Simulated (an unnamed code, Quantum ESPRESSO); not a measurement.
# Bands by layer and vacuum level of monolayer H-MoTe2, part 4 of 6

Wanted: the bands by layer, the work function or ionisation potential, and valence spectra of monolayer H-MoTe2.

From the literature, measured:
- Band energy, valence band maximum at K minus valence band top at Gamma: 0.615 eV (ARPES (He I, 21.2 eV); pristine exfoliated monolayer, measured at 30-40 K). “Direct Measurement of the Electronic Structure and band gap nature of atomic-layer-thick 2H-MoTe2”, 2020, arxiv:2001.05894.
- Spin–orbit splitting, valence band spin splitting at K: 212 meV (ARPES, Gaussian fit of EDC; pristine exfoliated monolayer, measured at 30-40 K). “Direct Measurement of the Electronic Structure and band gap nature of atomic-layer-thick 2H-MoTe2”, 2020, arxiv:2001.05894.

The unnamed code and Quantum ESPRESSO 7.5; DFT, PBE, plane-wave PAW, default files, scalar-relativistic (the session's first sound run).

So far. Step 4 (Bands by layer): The largest force component on a free atom is 0.131 eV/Å. The relaxation held a dispersion term that this run leaves out, so the two needn't agree; the term doesn't enter the levels.

## Step 7: Quantum ESPRESSO: self-consistent run

This step: DFT, PBE, plane waves, ultrasoft GBRV pseudopotentials, scalar-relativistic (Quantum ESPRESSO 7.5).

The main run's cell is run in Quantum ESPRESSO, with other potentials, to see which digits hang on the program.

Contents of scf.in:

```
&control
  calculation = 'scf'
  prefix = 'pes'
  outdir = './tmp'
  pseudo_dir = './pp'
  tprnfor = .true.
/
&system
  ibrav = 0
  nat = 3
  ntyp = 2
  ecutwfc = 40.0
  ecutrho = 200.0
  occupations = 'smearing'
  nbnd = 21
  smearing = 'fd'
  degauss = 0.00147
/
&electrons
  conv_thr = 3e-09
  mixing_beta = 0.3
  electron_maxstep = 120
  mixing_mode = 'local-TF'
/
ATOMIC_SPECIES
Te 127.6000 te_pbe_v1.uspp.F.UPF
Mo 95.9500 mo_pbe_v1.uspp.F.UPF
CELL_PARAMETERS angstrom
 3.518200000 0.000000000 0.000000000
 -1.759100000 3.046850576 0.000000000
 0.000000000 0.000000000 18.605188800
ATOMIC_POSITIONS crystal
Te 0.666666667 0.333333333 0.597398555
Mo 0.333333333 0.666666667 0.500000000
Te 0.666666667 0.333333333 0.402601445
K_POINTS automatic
12 12 1 0 0 0
```

The run is started by

```bash
$ OMP_NUM_THREADS=1 mpirun -n 8 pw.x -nk 8 -in scf.in > scf.out
```

The log of the run:

```text
Program PWSCF v.7.5 starts

     This program is part of the open-source Quantum ESPRESSO suite
     for quantum simulation of materials; please cite
         "P. Giannozzi et al., J. Phys.:Condens. Matter 21 395502 (2009);
         "P. Giannozzi et al., J. Phys.:Condens. Matter 29 465901 (2017);
         "P. Giannozzi et al., J. Chem. Phys. 152 154105 (2020);
          URL
     in publications or presentations arising from this work. More details at

     Parallel version (MPI & OpenMP), running on       8 processor cores
     Number of MPI processes:                 8
     Threads/MPI process:                     1

     MPI processes distributed on     1 nodes
     8176 MiB available memory on the printing compute node when the environment starts

     Current dimensions of program PWSCF are:
     Max number of different atomic species (ntypx) = 10
     Max number of k-points (npk) =  40000
     Max angular momentum in pseudopotentials (lmaxx) =  4
     Message from routine setup:
     using ibrav=0 with symmetry is DISCOURAGED, use correct ibrav instead

     K-points division:     npool     =       8
     Subspace diagonalization in iterative solution of the eigenvalue problem:
     a serial algorithm will be used

     G-vector sticks info
     --------------------
     sticks:   dense  smooth     PW     G-vecs:    dense   smooth      PW
     Sum         595     499    151                64137    46179    7715

     Using Slab Decomposition

     bravais-lattice index     =            0
     lattice parameter (alat)  =       6.6484  a.u.
     unit-cell volume          =    1345.8677 (a.u.)^3
     number of atoms/cell      =            3
     number of atomic types    =            2
     number of electrons       =        26.00
     number of Kohn-Sham states=           21
     kinetic-energy cutoff     =      40.0000  Ry
     charge density cutoff     =     200.0000  Ry
     scf convergence threshold =      3.0E-09
     mixing beta               =       0.3000
     number of iterations used =            8  local-TF  mixing
     Exchange-correlation= SLA  PW   PBE  PBE
                           (   1   4   3   4   0   0   0)

     celldm(1)=   6.648434  celldm(2)=   0.000000  celldm(3)=   0.000000
     celldm(4)=   0.000000  celldm(5)=   0.000000  celldm(6)=   0.000000

     crystal axes: (cart. coord. in units of alat)
               a(1) = (   1.000000   0.000000   0.000000 )
               a(2) = (  -0.500000   0.866025   0.000000 )
               a(3) = (   0.000000   0.000000   5.288269 )

     reciprocal axes: (cart. coord. in units 2 pi/alat)
               b(1) = (  1.000000  0.577350 -0.000000 )
               b(2) = (  0.000000  1.154701  0.000000 )
               b(3) = (  0.000000 -0.000000  0.189098 )

     PseudoPot. # 1 for Te read from file:
     ./pp/te_pbe_v1.uspp.F.UPF
     Pseudo is Ultrasoft + core correction, Zval =  6.0
     Generated by new atomic code, or converted to UPF format
     Using radial grid of  891 points,  5 beta functions with:
                l(1) =   0
                l(2) =   0
                l(3) =   1
                l(4) =   1
                l(5) =   2
     Q(r) pseudized with  6 coefficients,  rinner =    1.800   1.800   1.800
                                                       1.800   1.800

     PseudoPot. # 2 for Mo read from file:
     ./pp/mo_pbe_v1.uspp.F.UPF
     Pseudo is Ultrasoft + core correction, Zval = 14.0
     Generated by new atomic code, or converted to UPF format
     Using radial grid of  889 points,  6 beta functions with:
                l(1) =   0
                l(2) =   0
                l(3) =   1
                l(4) =   1
                l(5) =   2
                l(6) =   2
     Q(r) pseudized with  6 coefficients,  rinner =    1.000   1.000   1.000
                                                       1.000   1.000

     atomic species   valence    mass     pseudopotential
     Te                6.00   127.60000     Te( 1.00)
     Mo               14.00    95.95000     Mo( 1.00)

     12 Sym. Ops. (no inversion) found

   Cartesian axes

     site n.     atom                  positions (alat units)
         1        Te     tau(   1) = (   0.5000000   0.2886751   3.1592044  )
         2        Mo     tau(   2) = (  -0.0000000   0.5773503   2.6441346  )
         3        Te     tau(   3) = (   0.5000000   0.2886751   2.1290648  )

     number of k points=    19  Fermi-Dirac smearing, width (Ry)=  0.0015
                       cart. coord. in units 2pi/alat
        k(    1) = (   0.0000000   0.0000000   0.0000000), wk =   0.0138889
        k(    2) = (   0.0000000   0.0962250   0.0000000), wk =   0.0833333
        k(    3) = (   0.0000000   0.1924501   0.0000000), wk =   0.0833333
        k(    4) = (   0.0000000   0.2886751   0.0000000), wk =   0.0833333
        k(    5) = (   0.0000000   0.3849002   0.0000000), wk =   0.0833333
        k(    6) = (   0.0000000   0.4811252   0.0000000), wk =   0.0833333
        k(    7) = (   0.0000000  -0.5773503   0.0000000), wk =   0.0416667
        k(    8) = (   0.0833333   0.1443376   0.0000000), wk =   0.0833333
        k(    9) = (   0.0833333   0.2405626   0.0000000), wk =   0.1666667
        k(   10) = (   0.0833333   0.3367877   0.0000000), wk =   0.1666667
        k(   11) = (   0.0833333   0.4330127   0.0000000), wk =   0.1666667
        k(   12) = (   0.0833333   0.5292377   0.0000000), wk =   0.1666667
        k(   13) = (   0.1666667   0.2886751   0.0000000), wk =   0.0833333
        k(   14) = (   0.1666667   0.3849002   0.0000000), wk =   0.1666667
        k(   15) = (   0.1666667   0.4811252   0.0000000), wk =   0.1666667
        k(   16) = (   0.1666667   0.5773503   0.0000000), wk =   0.0833333
        k(   17) = (   0.2500000   0.4330127   0.0000000), wk =   0.0833333
        k(   18) = (   0.2500000   0.5292377   0.0000000), wk =   0.1666667
        k(   19) = (   0.3333333   0.5773503   0.0000000), wk =   0.0277778

     Dense  grid:    64137 G-vectors     FFT dimensions: (  30,  30, 160)

     Smooth grid:    46179 G-vectors     FFT dimensions: (  27,  27, 144)

     Initial potential from superposition of free atoms

     starting charge      25.9985, renormalised to      26.0000

     negative rho (up, down):  2.228E-03 0.000E+00
     Starting wfcs are   21 randomized atomic wfcs

     Self-consistent Calculation

[...]
Davidson diagonalization with overlap
     ethr =  2.58E-06,  avg # of iterations =  4.2

     negative rho (up, down):  2.510E-03 0.000E+00

     total energy              =    -192.38703844 Ry
     estimated scf accuracy    <       0.00025871 Ry

     iteration # 10     ecut=    40.00 Ry     beta= 0.30
     Davidson diagonalization with overlap
     ethr =  9.95E-07,  avg # of iterations =  5.5

     negative rho (up, down):  2.268E-03 0.000E+00

     total energy              =    -192.38707137 Ry
     estimated scf accuracy    <       0.00002838 Ry

     iteration # 11     ecut=    40.00 Ry     beta= 0.30
     Davidson diagonalization with overlap
     ethr =  1.09E-07,  avg # of iterations =  2.0

     negative rho (up, down):  2.182E-03 0.000E+00

     total energy              =    -192.38707871 Ry
     estimated scf accuracy    <       0.00000472 Ry

     iteration # 12     ecut=    40.00 Ry     beta= 0.30
     Davidson diagonalization with overlap
     ethr =  1.81E-08,  avg # of iterations =  2.0

     negative rho (up, down):  2.206E-03 0.000E+00

     total energy              =    -192.38707847 Ry
     estimated scf accuracy    <       0.00000200 Ry

     iteration # 13     ecut=    40.00 Ry     beta= 0.30
     Davidson diagonalization with overlap
     ethr =  7.70E-09,  avg # of iterations =  1.7

     negative rho (up, down):  2.219E-03 0.000E+00

     total energy              =    -192.38707861 Ry
     estimated scf accuracy    <       0.00000034 Ry

     iteration # 14     ecut=    40.00 Ry     beta= 0.30
     Davidson diagonalization with overlap
     ethr =  1.30E-09,  avg # of iterations =  2.0

     negative rho (up, down):  2.223E-03 0.000E+00

     total energy              =    -192.38707872 Ry
     estimated scf accuracy    <       0.00000002 Ry

     iteration # 15     ecut=    40.00 Ry     beta= 0.30
     Davidson diagonalization with overlap
     ethr =  9.04E-11,  avg # of iterations =  3.3

     negative rho (up, down):  2.222E-03 0.000E+00

     End of self-consistent calculation

          k = 0.0000 0.0000 0.0000 (  5771 PWs)   bands (ev):

   -59.9949 -34.1588 -34.0226 -34.0226 -11.9779 -11.0477  -4.3339  -1.1200
    -0.9070  -0.9070  -0.1262  -0.1262   0.1933   3.8577   3.8577   4.1219
     4.1219   4.5536   5.0193   5.5893   7.0538

          k = 0.0000 0.0962 0.0000 (  5783 PWs)   bands (ev):

   -59.9942 -34.1570 -34.0313 -34.0246 -11.8804 -10.9791  -4.2268  -1.2848
    -1.1290  -0.8265  -0.2584  -0.0707   0.1904   3.4521   3.5438   3.9091
     3.9423   4.7040   5.1392   5.7458   7.3877

          k = 0.0000 0.1925 0.0000 (  5771 PWs)   bands (ev):

   -59.9925 -34.1520 -34.0552 -34.0302 -11.5971 -10.7799  -3.9309  -1.7207
    -1.6784  -0.5985  -0.5804  -0.1529   0.1236   2.6738   2.9285   3.4262
     4.1213   5.0263   5.4835   6.0584   7.7003

          k = 0.0000 0.2887 0.0000 (  5742 PWs)   bands (ev):

   -59.9901 -34.1451 -34.0875 -34.0379 -11.1589 -10.4744  -3.5674  -2.5003
    -2.2741  -0.9549  -0.5015  -0.2668  -0.0936   2.1959   2.9128   2.9505
     4.2762   5.5248   6.0229   6.4952   7.6103

          k = 0.0000 0.3849 0.0000 (  5738 PWs)   bands (ev):

   -59.9876 -34.1383 -34.1197 -34.0455 -10.6323 -10.1152  -3.7661  -3.0265
    -2.8284  -1.2784  -0.8021  -0.2704   0.0891   2.1710   2.5104   3.3520
     4.3612   6.1189   6.4639   6.6077   7.0935

          k = 0.0000 0.4811 0.0000 (  5742 PWs)   bands (ev):

   -59.9859 -34.1431 -34.1332 -34.0511 -10.1530  -9.8014  -4.4637  -3.6707
    -2.6924  -1.4916  -0.9470  -0.1730   0.3615   2.2776   2.3494   3.7871
     4.3926   5.1815   6.5952   6.8792   7.4685

          k = 0.0000-0.5774 0.0000 (  5770 PWs)   bands (ev):

   -59.9852 -34.1517 -34.1314 -34.0531  -9.9453  -9.6711  -4.7724  -3.9255
    -2.6527  -1.5656  -0.9867  -0.0479   0.4614   2.2075   2.4836   3.9730
     4.3991   4.6298   6.5740   7.2382   7.3877

          k = 0.0833 0.1443 0.0000 (  5773 PWs)   bands (ev):

   -59.9930 -34.1536 -34.0472 -34.0289 -11.6900 -10.8450  -4.0242  -1.5321
    -1.5223  -0.6875  -0.5985   0.0108   0.1587   2.9209   2.9908   3.4865
     4.0640   4.9284   5.3742   5.9750   7.6033

          k = 0.0833 0.2406 0.0000 (  5750 PWs)   bands (ev):

[...]
4.1871   5.3452   5.8253   6.3664   7.9872

          k = 0.0833 0.3368 0.0000 (  5726 PWs)   bands (ev):

[...]
4.2387   5.9337   6.4365   6.8996   7.2660

          k = 0.0833 0.4330 0.0000 (  5749 PWs)   bands (ev):

[...]
4.2175   5.8762   6.7155   6.9775   7.5800

          k = 0.0833 0.5292 0.0000 (  5753 PWs)   bands (ev):

[...]
4.1364   4.9118   7.1927   7.4280   7.7078

          k = 0.1667 0.2887 0.0000 (  5739 PWs)   bands (ev):

[...]
4.1882   5.8618   6.3610   6.8627   7.8508

          k = 0.1667 0.3849 0.0000 (  5751 PWs)   bands (ev):

[...]
4.2164   6.4618   6.8582   6.9953   7.5112

          k = 0.1667 0.4811 0.0000 (  5748 PWs)   bands (ev):

[...]
4.3289   5.5708   7.4147   7.4472   8.0153

          k = 0.1667 0.5774 0.0000 (  5752 PWs)   bands (ev):

   -59.9847 -34.1412 -34.1298 -34.0730  -9.8085  -9.5633  -4.4387  -3.8623
    -2.5761  -2.0074  -1.4214  -0.9656   0.5476   2.1620   2.7756   3.0879
     4.4050   5.0239   7.5596   7.7872   8.1854

          k = 0.2500 0.4330 0.0000 (  5759 PWs)   bands (ev):

   -59.9852 -34.1314 -34.1280 -34.0771 -10.0072  -9.6853  -3.9407  -3.4883
    -2.4203  -2.2254  -1.9867  -0.7431   0.4232   2.1676   2.5724   2.7258
     4.4260   6.1338   7.0857   7.5219   7.5995

          k = 0.2500 0.5292 0.0000 (  5745 PWs)   bands (ev):

   -59.9843 -34.1298 -34.1289 -34.0899  -9.7291  -9.4986  -4.0451  -3.8073
    -2.6668  -2.2486  -2.1515  -0.9867   0.6110   2.0363   2.6463   3.0061
     4.6720   5.4889   6.6717   7.7924   8.4126

          k = 0.3333 0.5774 0.0000 (  5775 PWs)   bands (ev):

   -59.9840 -34.1280 -34.1206 -34.1044  -9.6288  -9.4273  -3.8731  -3.7351
    -3.1607  -2.3174  -2.2319  -1.0708   0.7383   1.8867   2.5054   3.2870
     4.8439   5.7925   5.8119   8.0163   9.0586

     the Fermi energy is     1.3908 ev

!    total energy              =    -192.38707873 Ry
     estimated scf accuracy    <          1.6E-09 Ry
     smearing contrib. (-TS)   =      -0.00000000 Ry
     internal energy E=F+TS    =    -192.38707873 Ry

     The total energy is F=E-TS. E is the sum of the following terms:
     one-electron contribution =    -774.29886472 Ry
     hartree contribution      =     388.88773081 Ry
     xc contribution           =     -48.33144381 Ry
     ewald contribution        =     241.35549899 Ry

     convergence has been achieved in  15 iterations

     negative rho (up, down):  2.222E-03 0.000E+00

     Forces acting on atoms (cartesian axes, Ry/au):

     atom    1 type  1   force =     0.00000000    0.00000000    0.00969204
     atom    2 type  2   force =     0.00000000    0.00000000    0.00000000
     atom    3 type  1   force =     0.00000000    0.00000000   -0.00969204

     Total force =     0.013707     Total SCF correction =     0.000019

     XML data file, charge density, pseudopotentials, collected wavefunctions

     Called by init_run:

     Called by electrons:

     Called by c_bands:

     Called by *egterg:

     Called by h_psi:

     General routines

     Parallel routines

=------------------------------------------------------------------------------=
   JOB DONE.
=------------------------------------------------------------------------------=
```

Numbers from this step:

```
free energy  : -2617.5596 eV
Fermi energy : 1.391 eV
```

## Step 8: Quantum ESPRESSO: planar potential

pp.x writes the bare plus Hartree potential and average.x takes its planar mean, whose flat part in the vacuum is the vacuum level.

Contents of pp.in:

```
&inputpp
  prefix = 'pes'
  outdir = './tmp'
  filplot = 'v.dat'
  plot_num = 11
/
```

Contents of average.in:

```
1
v.dat
1.0
400
3
3.779
```

The run is started by

```bash
$ OMP_NUM_THREADS=1 pp.x -in pp.in > pp.out
$ OMP_NUM_THREADS=1 average.x < average.in > average.out
```

The log of the run:

```text
[banner, memory and clock lines left out]
Program POST-PROC v.7.5 starts

          URL

     ./tmp/pes.save/

     IMPORTANT: XC functional enforced from input :
     Exchange-correlation= PBE
                           (   1   4   3   4   0   0   0)
     Any further DFT definition will be discarded
     Please, verify this is what you really want

     G-vector sticks info

     negative rho (up, down):  2.222E-03 0.000E+00

     Calling punch_plot, plot_num =  11
     Writing data to file  v.dat
     Message from routine chdens:
     namelist plot not found or invalid, exiting
```

Numbers from this step:

* ionisation potential, upper face: 4.814 eV
* upper vacuum level less the lowest empty level (Kohn–Sham affinity): 3.665 eV
* ionisation potential, lower face: 4.814 eV

From the valence-band maximum. The planar mean, electrostatic potential by z:

```csv
z (Å),"planar mean, electrostatic potential (eV)"
0.0,4.81
0.5,4.81
1.0,4.81
1.5,4.81
2.0,4.81
2.5,4.81
3.0,4.81
3.5,4.81
4.0,4.81
4.5,4.80
5.0,4.75
5.5,4.55
6.0,3.76
6.5,0.920
7.0,10.8
7.5,21.9
8.0,9.17
8.5,-4.40
9.0,-16.5
9.5,-19.2
10.0,-5.84
10.5,4.99
11.0,21.1
11.5,14.6
12.0,0.858
12.5,3.40
13.0,4.46
13.5,4.72
14.0,4.79
14.5,4.81
15.0,4.81
15.5,4.81
16.0,4.81
16.5,4.81
17.0,4.81
17.5,4.81
18.0,4.81
18.5,4.81
```

(Part 4 of 6 ends here.)

[Logs are printed without paths, hosts, clocks, repeated set-up lines and the standing remarks that a program may print on its own settings, such as how far it seeks lower states.]

[Hosts, paths, dates, database ids (printed as entryN), source tags and the programs' standing remarks are cut or masked in the printed files.]

[Maps of the electrostatic potential energy from the unnamed code leave out the sawtooth potential of an applied field or a dipole correction, so their vacuum need not be flat; work functions include it.]
